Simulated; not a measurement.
# Cost against accuracy in the optics of CeSb, part 2 of 2

Settings are changed, step by step, from a base run on CeSb. The cell comes from an older database entry, whose edges can differ from later determinations, mostly by under a per cent.

DFT, PBE, plane-wave PAW, default files, scalar-relativistic, independent-particle optical response without local fields.

So far. Step 4 (Coarser mesh, 7×7×7): The conductivity's main peak above 1 eV stays at 21.1 eV, the Drude plasma energy along the first axis hardly moves (1.815 to 1.814 eV) and the centre of weight of the strongest loss peak stays at 23.5 eV, in 50 % of the base run's time. Step 5 (Bands for a narrow window): The Drude plasma energy along the first axis stays at 1.82 eV, in 48 % of the base run's time.

The database entry behind the starting cell differs from later determinations by our own check (about 0.3 % short), so it need not match the best structure at ambient conditions.

In doubt: a part-filled 4f shell, where there is one, can sit in one of many states, so energies may not be the lowest and differences between runs may mislead.

### 6. Volume, +6 % (continued)

The Im ε has structure finer than the step of the table below, so its rows give means over 1 eV, whole bins alone (the curve runs from 0.3 to 30 eV). Peaks (eV: height): base run 1.4: 20.3, 21.1: 2.80; volume, +6 % 1.3: 19.2, 20.9: 2.93.

The runs together. Im ε against photon energy; means over each step:

| photon energy (eV) | base run | volume, +6 % |
| --- | --- | --- |
| 1 | 14.5 | 13.9 |
| 2 | 15.3 | 14.4 |
| 3 | 10.0 | 10.4 |
| 4 | 10.2 | 10.6 |
| 5 | 10.3 | 9.32 |
| 6 | 6.20 | 6.28 |
| 7 | 4.41 | 2.85 |
| 8 | 1.57 | 1.23 |
| 9 | 0.999 | 1.22 |
| 10 | 1.61 | 1.47 |
| 11 | 1.44 | 1.27 |
| 12 | 0.865 | 0.701 |
| 13 | 0.555 | 0.492 |
| 14 | 0.295 | 0.225 |
| 15 | 0.199 | 0.175 |
| 16 | 0.149 | 0.147 |
| 17 | 0.191 | 0.138 |
| 18 | 0.715 | 0.653 |
| 19 | 0.864 | 0.861 |
| 20 | 1.81 | 1.95 |
| 21 | 2.55 | 2.51 |
| 22 | 1.04 | 0.969 |
| 23 | 0.460 | 0.353 |
| 24 | 0.319 | 0.360 |
| 25 | 0.307 | 0.346 |
| 26 | 0.430 | 0.357 |
| 27 | 0.276 | 0.231 |
| 28 | 0.171 | 0.142 |
| 29 | 0.186 | 0.190 |

The conductivity's main peak above 1 eV goes from 21.1 to 20.9 eV, the Drude plasma energy along the first axis goes from 1.82 to 1.54 eV and another loss peak is now the strongest, at 13.5 eV against 23.5 eV before, at 1.4 times the base run's time.

### 7. Cutoff, 300 eV

The geometry of step 2 again, with the cutoff changed.

A check of the basis size.

File input.yaml:

```yaml
crystal:
  lattice:
    - [0.0, 3.1995, 3.1995]
    - [3.1995, 0.0, 3.1995]
    - [3.1995, 3.1995, 0.0]
  atoms:
    - { symbol: Ce, position: [0.0, 0.0, 0.0], spin: 1.0 }
    - { symbol: Sb, position: [0.5, 0.5, 0.5] }
magnetization:
  spin_polarized: true
kpoints:
  mp_grid: { grid: [8, 8, 8] }
scf:
  occupations: { method: fermi_dirac, width: 0.1 }
hamiltonian:
  xc: pbe
  pseudopotentials: { kind: paw }
basis:
  ecutwfc: 300
output:
  optics:
    e_range: [0, 30]
    de: 0.05
    sigma: 0.2
    drude_damping: 0.1
    nscf_kmesh: { grid: [11, 11, 11] }
    bands: auto
```

A lower cutoff is cheaper; the question is how far the property drifts.

The run is started by

```
dft run input.yaml --threads 2 --pin off --max-ram 5120MiB --backend cpu --events-out ev --progress --plain --runs-dir out
```

Numbers of over 12 decimals in the logs are rounded to 6 here.

The log of the run:

```text
Warning: basis.ecutwfc = 300 eV is below the records' recommended 420 eV, and the density's cutoff is lower with it unless basis.ecutrho_ratio is high enough to keep the records' density cutoff: compare with a run at a higher cutoff
[...]
Crystal: 2 atoms, lattice volume = 65.505 Å³
Basis set: ecut = 300 eV, 749 PW (Γ)
Bands: 24, of which v1, the nominal top of the filled ones, is band 14 counted from 1 (13 counted from 0)
[...]
k-points: 29 of 512
[...]
SCF 1 converged in 20 iterations: F = -13062.180722 eV  dr2 = 1.09e-13
[...]
SCF converged after 20 iterations
Magnetization: 0.8437 μB (13.9218 up, 13.0782 down)
[...]
Free energy (F): -13062.180722 eV
[...]
Fermi energy:    10.653907 eV
[...]
(head of the table of spectra)
# intraband_term = drude
# n_periodic_directions = 3
[...]
# eps1_interband_at_0_completed(xx yy zz) = 48.104265 48.104265 48.104265
# k_sum = mesh_cells
# eps2_relative_error = 0.0090
# drude_weight_relative_error = 0.0118
# eps1_interband_at_0_relative_error = 0.0159
# f_sum_interband_n_eff(xx yy zz) = 25.261257 25.261257 25.261257
# f_sum_interband_n_eff_momentum_only(xx yy zz) = 22.505072 22.505072 22.505072
# fermi_ev = 10.653979
# fermi_mp_grid = 11 11 11
# fermi_mp_shift = 0 0 0
# occupation_method = fermi_dirac
# smearing_width_ev = 1e-1
# drude_damping_ev = 1e-1
[...]
# drude_plasma_energy_ev(xx yy zz) = 1.801466 1.801466 1.801466
# f_sum_intraband_n_eff(xx yy zz) = 0.154175 0.154175 0.154175
# f_sum_n_eff(xx yy zz) = 25.415432 25.415432 25.415432 of n_electrons = 27.000000
```

Elapsed: 1.8 min, on 2 threads of Arm Neoverse N1, shared host; peak memory 1.4 GiB; 2.9 min of CPU time.

Numbers from this step:

| Property | Result |
| --- | --- |
| magnetization | 0.8437 μB |
| absolute magnetization | 0.9177 μB |
| site moments | 0.8123, -0.03371 μB |
| main peak of the optical conductivity above 1 eV, first axis | 21.09 eV |
| centre of weight of the strongest loss peak in the window | 23.45 eV |
| Drude plasma energy, first axis | 1.801 eV |
| spectra valid up to | 35.91 eV |
| program's estimate of the k-sum error in Im epsilon | 0.9 % |
| electrons in the f-sum | 25.42 |

The Im ε has structure finer than the step of the table below, so its rows give means over 1 eV, whole bins alone (the curve runs from 0.3 to 30 eV). Peaks (eV: height): base run 1.4: 20.3, 21.1: 2.80; cutoff, 300 eV 1.4: 20.3, 21.1: 2.80.

The runs together. The Im ε by photon energy; means over each step:

| photon energy (eV) | base run | cutoff, 300 eV |
| --- | --- | --- |
| 1 | 14.5 | 14.5 |
| 2 | 15.3 | 15.4 |
| 3 | 10.0 | 9.99 |
| 4 | 10.2 | 10.2 |
| 5 | 10.3 | 10.3 |
| 6 | 6.20 | 6.20 |
| 7 | 4.41 | 4.42 |
| 8 | 1.57 | 1.56 |
| 9 | 0.999 | 0.997 |
| 10 | 1.61 | 1.60 |
| 11 | 1.44 | 1.43 |
| 12 | 0.865 | 0.870 |
| 13 | 0.555 | 0.555 |
| 14 | 0.295 | 0.297 |
| 15 | 0.199 | 0.199 |
| 16 | 0.149 | 0.149 |
| 17 | 0.191 | 0.196 |
| 18 | 0.715 | 0.718 |
| 19 | 0.864 | 0.872 |
| 20 | 1.81 | 1.82 |
| 21 | 2.55 | 2.54 |
| 22 | 1.04 | 1.03 |
| 23 | 0.460 | 0.451 |
| 24 | 0.319 | 0.317 |
| 25 | 0.307 | 0.305 |
| 26 | 0.430 | 0.431 |
| 27 | 0.276 | 0.277 |
| 28 | 0.171 | 0.169 |
| 29 | 0.186 | 0.185 |

The conductivity's main peak above 1 eV stays at 21.1 eV, the Drude plasma energy along the first axis goes from 1.82 to 1.80 eV and the centre of weight of the strongest loss peak stays at 23.5 eV, in 52 % of the base run's time.

### 8. Runs side by side

Times are for 2 threads of Arm Neoverse N1, shared host. The runs compared:

| no. | run | Drude plasma energy, first axis (eV) | time | memory (GiB) |
| --- | --- | --- | --- | --- |
| 1 | spectrum | 1.815 | 3.5 min | 1.5 |
| 2 | sum at the mesh points, shifted, 11×11×11 (k not converged) | 1.813 | 2.7 min | 1.5 |
| 3 | coarser mesh, 7×7×7 | 1.814 | 1.8 min | 0.9 |
| 4 | bands for a narrow window | 1.815 | 1.7 min | 1.2 |
| 5 | volume, +6 % | 1.542 | 4.7 min | 1.5 |
| 6 | cutoff, 300 eV | 1.801 | 1.8 min | 1.4 |

### 9. Summary of results

| Item | Value |
| --- | --- |
| main peak of the optical conductivity above 1 eV, first axis | 21.1 eV |
| Drude plasma energy, first axis | 1.82 eV |
| centre of weight of the strongest loss peak in the window, first axis | 23.5 eV |

The Drude plasma energy along the first axis moves most in “volume, +6 %” (-15 %). It changes by under 1 % in “cutoff, 300 eV”, “sum at the mesh points, shifted, 11×11×11”, “coarser mesh, 7×7×7” and “bands for a narrow window”. Along x the bare Drude plasma energy is 1.8 eV; Re ε first rises through zero at 0.39 eV, far lower, because interband transitions screen the carriers. Im ε is 21 there, so the loss peak at that energy is weak. Across the runs of step 8 the Drude plasma energy, first axis runs from 1.54 eV (volume, +6 %) to 1.82 eV (bands for a narrow window), while the wall time spans a factor of 2.8. In the base run ε includes the program's bounded estimate of what the bands above those summed add. The carriers' damping of 0.1 eV is typed, not computed; at 0.8 eV the carriers give 6 % of Im ε along the first axis; the rest comes from the sum over bands, which at low energy also holds close bands and the noise of the mesh. Open f shells are treated without a Hubbard term, which puts f bands too near the Fermi level. Spin-orbit coupling is left out although heavy atoms are present. The magnetic state comes from one start and need not be the lowest. The Fermi-Dirac width of 0.1 eV acts as an electron temperature of 1200 K in the carriers' term.

[Logs are printed without paths, hosts, clocks, repeated set-up lines and the standing remarks that a program may print on its own settings, such as how far it seeks lower states.]

[Hosts, paths, dates, database ids (printed as entryN), source tags and the programs' standing remarks are cut or masked in the printed files.]
